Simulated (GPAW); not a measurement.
**Quasiparticle gap of CdI2 (P-3m1) in GPAW**

How does a plane-wave GW calculation on CdI2 (P-3m1) run from the first input to the gap?

Program: GPAW 26.7.0. Level of theory: PBE and many-body steps on it, plane waves. Results are calculated unless marked as measured.

### 1. Set-up

Symmetry: P-3m1, No. 164, trigonal system. Conventional cell: a = 4.244 Å, b = 4.244 Å, c = 6.859 Å, α = 90.00°, β = 90.00°, γ = 120.00°. Nearest to Cd lie 6 I at 2.99 Å. Nearest to I lie 3 Cd at 2.99 Å. Farther neighbours and most contacts between anions are not listed.

The cell and positions come from the Crystallography Open Database and are kept as given unless a step says otherwise. Spin-orbit coupling is left out unless a step names it.

### 2. Ground state

This step: GPAW 26.7.0; DFT, PBE, plane waves, PAW.

The ground-state density comes first.

The input, run.py:

```python
import json
import numpy as np
from gpaw.mpi import world
from ase import Atoms
from gpaw import GPAW, PW, FermiDirac

atoms = Atoms(['Cd', 'I', 'I'],
    cell=[[4.2440000000, 0.0000000000, 0.0000000000],
      [-2.1220000000, 3.6754118137, 0.0000000000],
      [0.0000000000, 0.0000000000, 6.8590000000]],
    scaled_positions=[[0.0000000000, 0.0000000000, 0.0000000000],
      [0.3333333333, 0.6666666667, 0.2492000000],
      [0.6666666667, 0.3333333333, 0.7508000000]],
    pbc=(True, True, True))
calc = GPAW(mode=PW(450),
    xc='PBE',
    kpts={'size': (6, 6, 4), 'gamma': True},
    occupations=FermiDirac(0.001),
    nbands=-7,
    convergence={'density': 1e-6, 'bands': -3},
    maxiter=100,
    txt='gs.txt')
atoms.calc = calc
res = {'energy': atoms.get_potential_energy()}
kpts = calc.get_ibz_k_points()
res['kpts'] = kpts
res['eigenvalues'] = [calc.get_eigenvalues(kpt=k) for k in range(len(kpts))]
res['n_electrons'] = calc.get_number_of_electrons()
calc.write('gs.gpw')

if world.rank == 0:
    with open('result.json', 'w') as f:
        json.dump(res, f, default=lambda x: x.tolist())
```

Command:

```bash
> mpirun -n 4 gpaw python run.py
```

Numbers of over 12 decimals in the logs are rounded to 6 here.

Log:

```text
__  _  _
 | _ |_)|_||  |
 |__||  | ||/\| - 26.7.0

Input parameters:
  mode=PW(ecut=450.000000),
  convergence={'density': 1e-06, 'bands': -3},
  kpts=MonkhorstPack(size=(6, 6, 4), gamma=True),
  maxiter=100,
  nbands=-7,
  occupations=Occupations(name='fermi-dirac', width=0.001, fixmagmom=False),
  xc=XC(name='PBE')
  [... matrices ...]
Diagonalizing LCAO Hamiltonian
Converting LCAO to pw mode

             I

         I

       Cd

Atoms  # Å, Bohr magnetons
|   | symbol |         x |        y |        z |    initial magnetic moments |
| 0 |     Cd |  0.000000 | 0.000000 | 0.000000 | ( 0.0000,  0.0000,  0.0000) |
| 1 |      I | -0.000000 | 2.450275 | 1.709263 | ( 0.0000,  0.0000,  0.0000) |
| 2 |      I |  2.122000 | 1.225137 | 5.149737 | ( 0.0000,  0.0000,  0.0000) |

Unit cell  # Å
| periodic |         x |        y |        z |  lengths |     angles |
|      yes |  4.244000 | 0.000000 | 0.000000 | 4.244000 |  90.000000 |
|      yes | -2.122000 | 3.675412 | 0.000000 | 4.244000 |  90.000000 |
|      yes |  0.000000 | 0.000000 | 6.859000 | 6.859000 | 120.000000 |

Number of symmetries: 12
Symmetry operations  # r_c * U_cc + t_c -> r_c
|    | kind |            matrix            |
|  0 |  σ   |  1, 1, 0,  0,-1, 0,  0, 0, 1 |
|  1 |  S6  |  1, 1, 0, -1, 0, 0,  0, 0,-1 |
|  2 |  E   |  1, 0, 0,  0, 1, 0,  0, 0, 1 |
|  3 |  C2  |  1, 0, 0, -1,-1, 0,  0, 0,-1 |
|  4 |  C2  |  0, 1, 0,  1, 0, 0,  0, 0,-1 |
|  5 |  C3  |  0, 1, 0, -1,-1, 0,  0, 0, 1 |
|  6 |  S6  |  0,-1, 0,  1, 1, 0,  0, 0,-1 |
|  7 |  σ   |  0,-1, 0, -1, 0, 0,  0, 0, 1 |
|  8 |  σ   | -1, 0, 0,  1, 1, 0,  0, 0, 1 |
|  9 |  i   | -1, 0, 0,  0,-1, 0,  0, 0,-1 |
| 10 |  C3  | -1,-1, 0,  1, 0, 0,  0, 0, 1 |
| 11 |  C2  | -1,-1, 0,  0, 1, 0,  0, 0,-1 |

BZ-sampling:
  Number of BZ points: 144
  Number of IBZ points: 24

  Monkhorst-Pack size: [6, 6, 4]
  Monkhorst-Pack shift: [0.083333, 0.083333, 0.125]

K-points  # in reciprocal-cell coordinates
|     |                                coordinates |     weight |
|   0 | (  0.00000000,   0.00000000,   0.00000000) | 0.00694444 |
|   1 | (  0.00000000,   0.00000000,   0.25000000) | 0.01388889 |
|   2 | (  0.00000000,   0.00000000,   0.50000000) | 0.00694444 |
|   3 | (  0.16666667,   0.00000000,  -0.25000000) | 0.04166667 |
|   4 | (  0.16666667,   0.00000000,   0.00000000) | 0.04166667 |
|   5 | (  0.16666667,   0.00000000,   0.25000000) | 0.04166667 |
|   6 | (  0.16666667,   0.00000000,   0.50000000) | 0.04166667 |
|   7 | (  0.33333333,  -0.16666667,   0.00000000) | 0.04166667 |
|   8 | (  0.33333333,  -0.16666667,   0.25000000) | 0.08333333 |
|   9 | (  0.33333333,  -0.16666667,   0.50000000) | 0.04166667 |
| ... |                                            |            |
|  23 | (  0.50000000,   0.50000000,   0.50000000) | 0.02083333 |

Plane wave coefficients: 2340
Cutoff: 450.000000 eV

Spin-components: 1 (collinear spins)
Bands:           20
Projectors:      16
Spin-degeneracy: 2
Datatype:        complex128

  Storage: CPU
  Wave functions: 17_825_280 bytes (4_456_320 per core)
  Projectors: 20_499_072 bytes (5_124_768 per core)
  [... matrices ...]
Parallelization:
  kpt:    4
  domain: 1
  band:   1

Density:
  Valence electrons: 26.0
  Components: 1
  Grid points: [21 21 35]
  Charge: 0.0  # |e|

Potential:
  Grid points: [21 21 35]

species:
  Cd:
    name:    Cadmium
    Z:       48.0
    valence: 12
    core:    36
    charge:  0.0  # [|e|]
    compensation charges:
      type: gauss
      rc: 0.38  # [Å]
      lmax: 2
    cutoffs:
      filter: 2.12  # [Å]
      core: 2.62  # [Å]
    projectors
    | kind |    occ | energy [eV] | rcut [Å] |
    |   5s |  2.000 |      -5.655 |    1.191 |
    |   5p |  0.000 |      -1.186 |    1.228 |
    |   4d | 10.000 |     -11.739 |    1.164 |
    |    s |        |      21.556 |    1.191 |
    |    p |        |      26.026 |    1.228 |
    |    d |        |      15.473 |    1.164 |

    Using partial waves for Cd as LCAO basis

  I:
    name:    Iodine
    Z:       53.0
    valence: 7
    core:    46
    charge:  0.0  # [|e|]
    compensation charges:
      type: gauss
      rc: 0.37  # [Å]
      lmax: 2
    cutoffs:
      filter: 2.06  # [Å]
      core: 2.90  # [Å]
    projectors
    | kind |    occ | energy [eV] | rcut [Å] |
    |   5s |  2.000 |     -17.382 |    1.164 |
    |   5p |  5.000 |      -7.088 |    1.164 |
    |    s |        |       9.829 |    1.164 |
    |    p |        |      20.123 |    1.164 |
    |    d |        |       0.000 |    1.164 |

    Using partial waves for I as LCAO basis

Reference energy: -539254.709669  # eV

eigensolver:
  PPCG
  Converge bands: -3
  niter=2

density mixing:
  MSR1-Mixer
  Pratt-step length: 0.05
  Maximum mixing coefficient: 0.75
  Old densities: 10
  SVD Regularization: 0.005
  Good broyden scale: 1.0
  Trust region scale: 1.0
  Backstep threshold: 4.0
  History deletion threshold: 6.0
  Fourier metric: weight=20.0, sigma=0.015

occupation numbers:
  Fermi-Dirac:
    width: 0.0010  # eV

poisson solver:
  ecut: 3600.000000  # eV

xc functional:
  name: PBE with 2 nearest neighbor stencil

Initialization done in: 0.938 s

convergence criteria:
- Maximum integral of absolute [dens]ity change: 1e-06 electrons / valence electron
- Maximum [total energy] change in last 3 cyles: 0.0005 eV / valence electron
- Maximum integral of absolute [eigenst]ate change: 4e-08 eV^2 / valence electron
maximum number of iterations: 100

SCF iterations
|iter     |     time |      energy | eigst |  dens |
|iter:   1|  |   -5.939395 | +0.48 |       |
|iter:   2|  |   -5.859430 | -0.66 | -1.32 |
|iter:   3|  |   -5.615463 | -1.43 | -1.36 |
|iter:   4|  |   -5.612989 | -3.26 | -1.88 |
|iter:   5|  |   -5.613009c| -3.89 | -2.44 |
|iter:   6|  |   -5.613037c| -5.49 | -3.08 |
|iter:   7|  |   -5.613039c| -6.50 | -3.67 |
|iter:   8|  |   -5.613039c| -7.34 | -4.10 |
|iter:   9|  |   -5.613039c| -7.68c| -4.72 |
|iter:  10|  |   -5.613039c| -8.46c| -5.43 |
|iter:  11|  |   -5.613039c| -9.07c| -6.13c|

Converged in 11 steps
SCF loop duration: 5.581 s (0.507 s/step)
Energy contributions relative to reference atoms: (reference = -539254.709669)
  [... matrices ...]
Energy contributions:
  Kinetic:          24.831608
  Coulomb:         -22.098768
  Zero:              0.057980
  External:          0.000000
  Xc:               -8.403860
  Entropy:          -0.000000
  Spinorbit:         0.000000
  ----------------------------
  Free energy:      -5.613039
  Extrapolated:     -5.613039

dipole moment: (-6.938944, -12.018604, -22.428943)  # |e|*Ang

Fermi level: 4.311
Eigenvalues  # (at kpt = [0.000, 0.000, 0.000])
| band index |      eig [eV] | occ [0-2] |
|          0 |        -9.208 |     2.000 |
|        ... |               |           |
|          5 |        -4.432 |     2.000 |
|          6 |        -4.432 |     2.000 |
|          7 |        -0.840 |     2.000 |
|          8 |         2.578 |     2.000 |
|          9 |         2.578 |     2.000 |
|         10 |         2.746 |     2.000 |
|         11 |         2.746 |     2.000 |
|         12 |         2.758 |     2.000 |
|         13 |         5.396 |     0.000 |
|         14 |         7.359 |     0.000 |
|         15 |         9.255 |     0.000 |
|         16 |         9.255 |     0.000 |
|         17 |        11.361 |     0.000 |
|         18 |        12.034 |     0.000 |
|         19 |        12.150 |     0.000 |

Gap: 2.404 eV
Transition (v -> c):
  (s=0, k=2, n=12, [0.00, 0.00, 0.50]) -> (s=0, k=23, n=13, [0.50, 0.50, 0.50])
Direct/indirect transitions are different
Direct gap: 2.637 eV
Transition at: (s=0, k=0, n=12, [0.00, 0.00, 0.00])
# Writing to gs.gpw (mode='')
  [... matrices ...]
```

Elapsed: 8.5 s, on 4 MPI ranks of Arm Neoverse V1, shared host; peak memory 0.67 GiB; 33 s of CPU time.

Numbers from this step:

```
total energy               : -5.613 eV
gap                        : 2.404 eV
k of the valence top       : 0, 0, 0.5
k of the conduction bottom : 0.5, 0.5, 0.5
least direct gap           : 2.637 eV
```

The gap is indirect, with the least direct gap 0.23 eV higher.

### 3. Bands along the symmetry lines

The cheap functional maps the bands first; the places of the edges decide which points the dearer methods must see.

The input, run.py:

```python
import json
import numpy as np
from gpaw.mpi import world
from gpaw import GPAW

path = [[0.000000, 0.000000, 0.000000],
    [0.062500, 0.000000, 0.000000],
    [0.125000, 0.000000, 0.000000],
    [0.187500, 0.000000, 0.000000],
    [0.250000, 0.000000, 0.000000],
    [0.312500, 0.000000, 0.000000],
    [0.375000, 0.000000, 0.000000],
    [0.437500, 0.000000, 0.000000],
    [0.500000, 0.000000, 0.000000],
    [0.479167, 0.041667, 0.000000],
    [0.458333, 0.083333, 0.000000],
    [0.437500, 0.125000, 0.000000],
    [0.416667, 0.166667, 0.000000],
    [0.395833, 0.208333, 0.000000],
    [0.375000, 0.250000, 0.000000],
    [0.354167, 0.291667, 0.000000],
    [0.333333, 0.333333, 0.000000],
    [0.291667, 0.291667, 0.000000],
    [0.250000, 0.250000, 0.000000],
    [0.208333, 0.208333, 0.000000],
    [0.166667, 0.166667, 0.000000],
    [0.125000, 0.125000, 0.000000],
    [0.083333, 0.083333, 0.000000],
    [0.041667, 0.041667, 0.000000],
    [0.000000, 0.000000, 0.000000],
    [0.000000, 0.000000, 0.062500],
    [0.000000, 0.000000, 0.125000],
    [0.000000, 0.000000, 0.187500],
    [0.000000, 0.000000, 0.250000],
    [0.000000, 0.000000, 0.312500],
    [0.000000, 0.000000, 0.375000],
    [0.000000, 0.000000, 0.437500],
    [0.000000, 0.000000, 0.500000],
    [0.062500, 0.000000, 0.500000],
    [0.125000, 0.000000, 0.500000],
    [0.187500, 0.000000, 0.500000],
    [0.250000, 0.000000, 0.500000],
    [0.312500, 0.000000, 0.500000],
    [0.375000, 0.000000, 0.500000],
    [0.437500, 0.000000, 0.500000],
    [0.500000, 0.000000, 0.500000],
    [0.479167, 0.041667, 0.500000],
    [0.458333, 0.083333, 0.500000],
    [0.437500, 0.125000, 0.500000],
    [0.416667, 0.166667, 0.500000],
    [0.395833, 0.208333, 0.500000],
    [0.375000, 0.250000, 0.500000],
    [0.354167, 0.291667, 0.500000],
    [0.333333, 0.333333, 0.500000],
    [0.291667, 0.291667, 0.500000],
    [0.250000, 0.250000, 0.500000],
    [0.208333, 0.208333, 0.500000],
    [0.166667, 0.166667, 0.500000],
    [0.125000, 0.125000, 0.500000],
    [0.083333, 0.083333, 0.500000],
    [0.041667, 0.041667, 0.500000],
    [0.000000, 0.000000, 0.500000],
    [0.500000, 0.000000, 0.500000],
    [0.500000, 0.000000, 0.437500],
    [0.500000, 0.000000, 0.375000],
    [0.500000, 0.000000, 0.312500],
    [0.500000, 0.000000, 0.250000],
    [0.500000, 0.000000, 0.187500],
    [0.500000, 0.000000, 0.125000],
    [0.500000, 0.000000, 0.062500],
    [0.500000, 0.000000, 0.000000],
    [0.333333, 0.333333, 0.500000],
    [0.333333, 0.333333, 0.437500],
    [0.333333, 0.333333, 0.375000],
    [0.333333, 0.333333, 0.312500],
    [0.333333, 0.333333, 0.250000],
    [0.333333, 0.333333, 0.187500],
    [0.333333, 0.333333, 0.125000],
    [0.333333, 0.333333, 0.062500],
    [0.333333, 0.333333, 0.000000]]
calc = GPAW('gs.gpw').fixed_density(kpts=path,
    symmetry='off',
    nbands=23,
    convergence={'bands': 19},
    txt='bands.txt')
res = {}
kpts = calc.get_ibz_k_points()
res['kpts'] = kpts
res['eigenvalues'] = [calc.get_eigenvalues(kpt=k) for k in range(len(kpts))]
res['n_electrons'] = calc.get_number_of_electrons()

if world.rank == 0:
    with open('result.json', 'w') as f:
        json.dump(res, f, default=lambda x: x.tolist())
```

Command:

```bash
> mpirun -n 4 gpaw python run.py
```

Log:

```text
Diagonalizing LCAO Hamiltonian
Converting LCAO to pw mode
convergence criteria:
- Maximum integral of absolute [eigenst]ate change: 4e-08 eV^2 / valence electron
maximum number of iterations: 100

SCF iterations
|iter     |     time |      energy | eigst |  dens |
|iter:   1|  |             | +1.39 |       |
|iter:   2|  |             | -0.16 |       |
|iter:   3|  |             | -1.21 |       |
[...]
|iter:   7|  |             | -5.81 |       |
|iter:   8|  |             | -6.87 |       |
|iter:   9|  |             | -7.60c|       |
SCF steps: 9
  __  _  _
 | _ |_)|_||  |
 |__||  | ||/\| - 26.7.0

Input parameters:
  mode=PW(ecut=450.000000),
  convergence={'bands': 19},
  gpts=array([21, 21, 35]),
  kpts=KPoints(kpts=array([[0.      , 0.      , 0.      ],
         [0.0625  , 0.      , 0.      ],
         [0.125   , 0.      , 0.      ],
         [0.1875  , 0.      , 0.      ],
[...]
[0.479167, 0.041667, 0.      ],
         [0.458333, 0.083333, 0.      ],
[...]
[0.416667, 0.166667, 0.      ],
[...]
[0.5     , 0.      , 0.0625  ],
         [0.5     , 0.      , 0.      ],
[...]
[0.333333, 0.333333, 0.125   ],
         [0.333333, 0.333333, 0.0625  ],
         [0.333333, 0.333333, 0.      ]])),
  maxiter=100,
  nbands=23,
  occupations=Occupations(name='fermi-dirac', width=0.001, fixmagmom=False),
  parallel={},
  symmetry=Symmetry(point_group=False, time_reversal=False),
  xc=XC(name='PBE')
  [... matrices ...]
timing:  # [seconds]
  Total: 0.034  # ━━━━━━━━━━━━━━━━━━━━━━━━━━━━━━━━━━━━━━━━━━━━━━━━━━━━━━━━━━━
```

It took 18 s on 4 MPI ranks; peak memory 0.78 GiB; 73 s of CPU time.

Numbers from this step:

* gap: 2.399 eV
* k of the valence top: 0, 0, 0.5
* k of the conduction bottom: 0.5, 0, 0.375
* least direct gap: 2.637 eV

The gap is 2.399 eV, −0.004 eV from the run before at this level.

The electronic bands at the labelled points (eV, zero at the top of the highest filled band):

| point | band 10 | band 11 | band 12 | band 13 | band 14 | band 15 | band 16 | band 17 |
| --- | --- | --- | --- | --- | --- | --- | --- | --- |
| Γ | -0.31 | -0.15 | -0.15 | -0.13 | 2.50 | 4.47 | 6.36 | 6.36 |
| halfway | -1.43 | -1.06 | -0.18 | -0.04 | 3.35 | 5.13 | 6.37 | 6.76 |
| M | -1.99 | -1.53 | -0.69 | -0.12 | 2.69 | 5.02 | 5.97 | 6.53 |
| halfway | -1.89 | -1.85 | -0.77 | -0.74 | 2.80 | 6.01 | 6.31 | 6.87 |
| K | -2.17 | -1.94 | -1.08 | -1.08 | 2.72 | 7.05 | 7.05 | 7.44 |
| halfway | -2.00 | -0.74 | -0.72 | -0.14 | 3.40 | 5.79 | 6.28 | 6.73 |
| Γ | -0.31 | -0.15 | -0.15 | -0.13 | 2.50 | 4.47 | 6.36 | 6.36 |
| halfway | -0.39 | -0.39 | -0.06 | -0.06 | 3.10 | 4.51 | 6.25 | 6.25 |
| A | -0.44 | -0.44 | 0.00 | 0.00 | 3.63 | 4.52 | 6.15 | 6.15 |
| halfway | -1.12 | -0.90 | -0.87 | -0.25 | 3.14 | 5.50 | 6.52 | 7.00 |
| L | -1.33 | -1.21 | -0.48 | -0.43 | 2.40 | 4.95 | 5.84 | 6.67 |
| halfway | -2.06 | -1.67 | -0.40 | -0.28 | 2.99 | 5.33 | 6.16 | 6.52 |
| H | -2.66 | -2.29 | -0.26 | -0.26 | 3.49 | 5.56 | 5.56 | 7.13 |
| halfway | -1.47 | -1.19 | -0.58 | -0.46 | 3.31 | 5.80 | 6.54 | 6.62 |
| A | -0.44 | -0.44 | 0.00 | 0.00 | 3.63 | 4.52 | 6.15 | 6.15 |
| jump to L | -1.33 | -1.21 | -0.48 | -0.43 | 2.40 | 4.95 | 5.84 | 6.67 |
| halfway | -1.65 | -1.44 | -0.49 | -0.26 | 2.46 | 5.03 | 6.38 | 6.59 |
| M | -1.99 | -1.53 | -0.69 | -0.12 | 2.69 | 5.02 | 5.97 | 6.53 |
| jump to H | -2.66 | -2.29 | -0.26 | -0.26 | 3.49 | 5.56 | 5.56 | 7.13 |
| halfway | -2.46 | -2.11 | -0.63 | -0.63 | 3.08 | 6.18 | 6.18 | 7.39 |
| K | -2.17 | -1.94 | -1.08 | -1.08 | 2.72 | 7.05 | 7.05 | 7.44 |

### 4. Empty states on the mesh, 3×3×2 mesh, 137 bands

The sums over transitions need many empty states on a uniform mesh; this step solves for them.

The input, run.py:

```python
import json
import numpy as np
from gpaw.mpi import world
from gpaw import GPAW

calc = GPAW('gs.gpw').fixed_density(kpts={'size': (3, 3, 2), 'gamma': True},
    nbands=159,
    convergence={'bands': 137},
    txt='nscf.txt')
calc.write('full.gpw', mode='all')
res = {}
kpts = calc.get_ibz_k_points()
res['kpts'] = kpts
res['eigenvalues'] = [calc.get_eigenvalues(kpt=k) for k in range(len(kpts))]
res['n_electrons'] = calc.get_number_of_electrons()

if world.rank == 0:
    with open('result.json', 'w') as f:
        json.dump(res, f, default=lambda x: x.tolist())
```

Command:

```bash
> mpirun -n 4 gpaw python run.py
```

Log:

```text
Diagonalizing LCAO Hamiltonian
Converting LCAO to pw mode
convergence criteria:
- Maximum integral of absolute [eigenst]ate change: 4e-08 eV^2 / valence electron
maximum number of iterations: 100

SCF iterations
|iter     |     time |      energy | eigst |  dens |
|iter:   1|  |             | +4.15 |       |
|iter:   2|  |             | +2.97 |       |
|iter:   3|  |             | +1.90 |       |
[...]
|iter:  16|  |             | -7.08 |       |
|iter:  17|  |             | -7.40 |       |
|iter:  18|  |             | -7.65c|       |
SCF steps: 18
  __  _  _
 | _ |_)|_||  |
 |__||  | ||/\| - 26.7.0

Input parameters:
  mode=PW(ecut=450.000000),
  convergence={'bands': 137},
  gpts=array([21, 21, 35]),
  kpts=MonkhorstPack(size=(3, 3, 2), gamma=True),
  maxiter=100,
  nbands=159,
  occupations=Occupations(name='fermi-dirac', width=0.001, fixmagmom=False),
  parallel={},
  xc=XC(name='PBE')
# Writing to full.gpw (mode='all')
  [... matrices ...]

timing:  # [seconds]
  Total: 0.066  # ━━━━━━━━━━━━━━━━━━━━━━━━━━━━━━━━━━━━━━━━━━━━━━━━━━━━━━━━━━━
```

Wall time 29 s (4 MPI ranks); peak memory 0.71 GiB; 1.9 min of CPU time.

This step gave:

- gap: 2.504 eV
- k of the valence top: 0, 0, 0.5
- k of the conduction bottom: 0, 0, 0
- least direct gap: 2.637 eV
- k points computed: 6
- lowest point of the top converged band, above the valence top: 58.2234 eV

On this mesh the gap is 2.504 eV. The earlier step found 2.404 eV, so this mesh misses an edge.

(Part 1 of 2 ends here.)

[Paths, hosts, dates, memory and timing lines, banners, echoed tables and standing remarks are left out of the program output.]

[Logs are printed without paths, hosts, clocks, repeated set-up lines and the standing remarks that a program may print on its own settings, such as how far it seeks lower states.]

[Runs of the session that timed out or met a known fault of the program may be left out.]

[Hosts, paths, dates, database ids (printed as entryN), source tags and the programs' standing remarks are cut or masked in the printed files.]
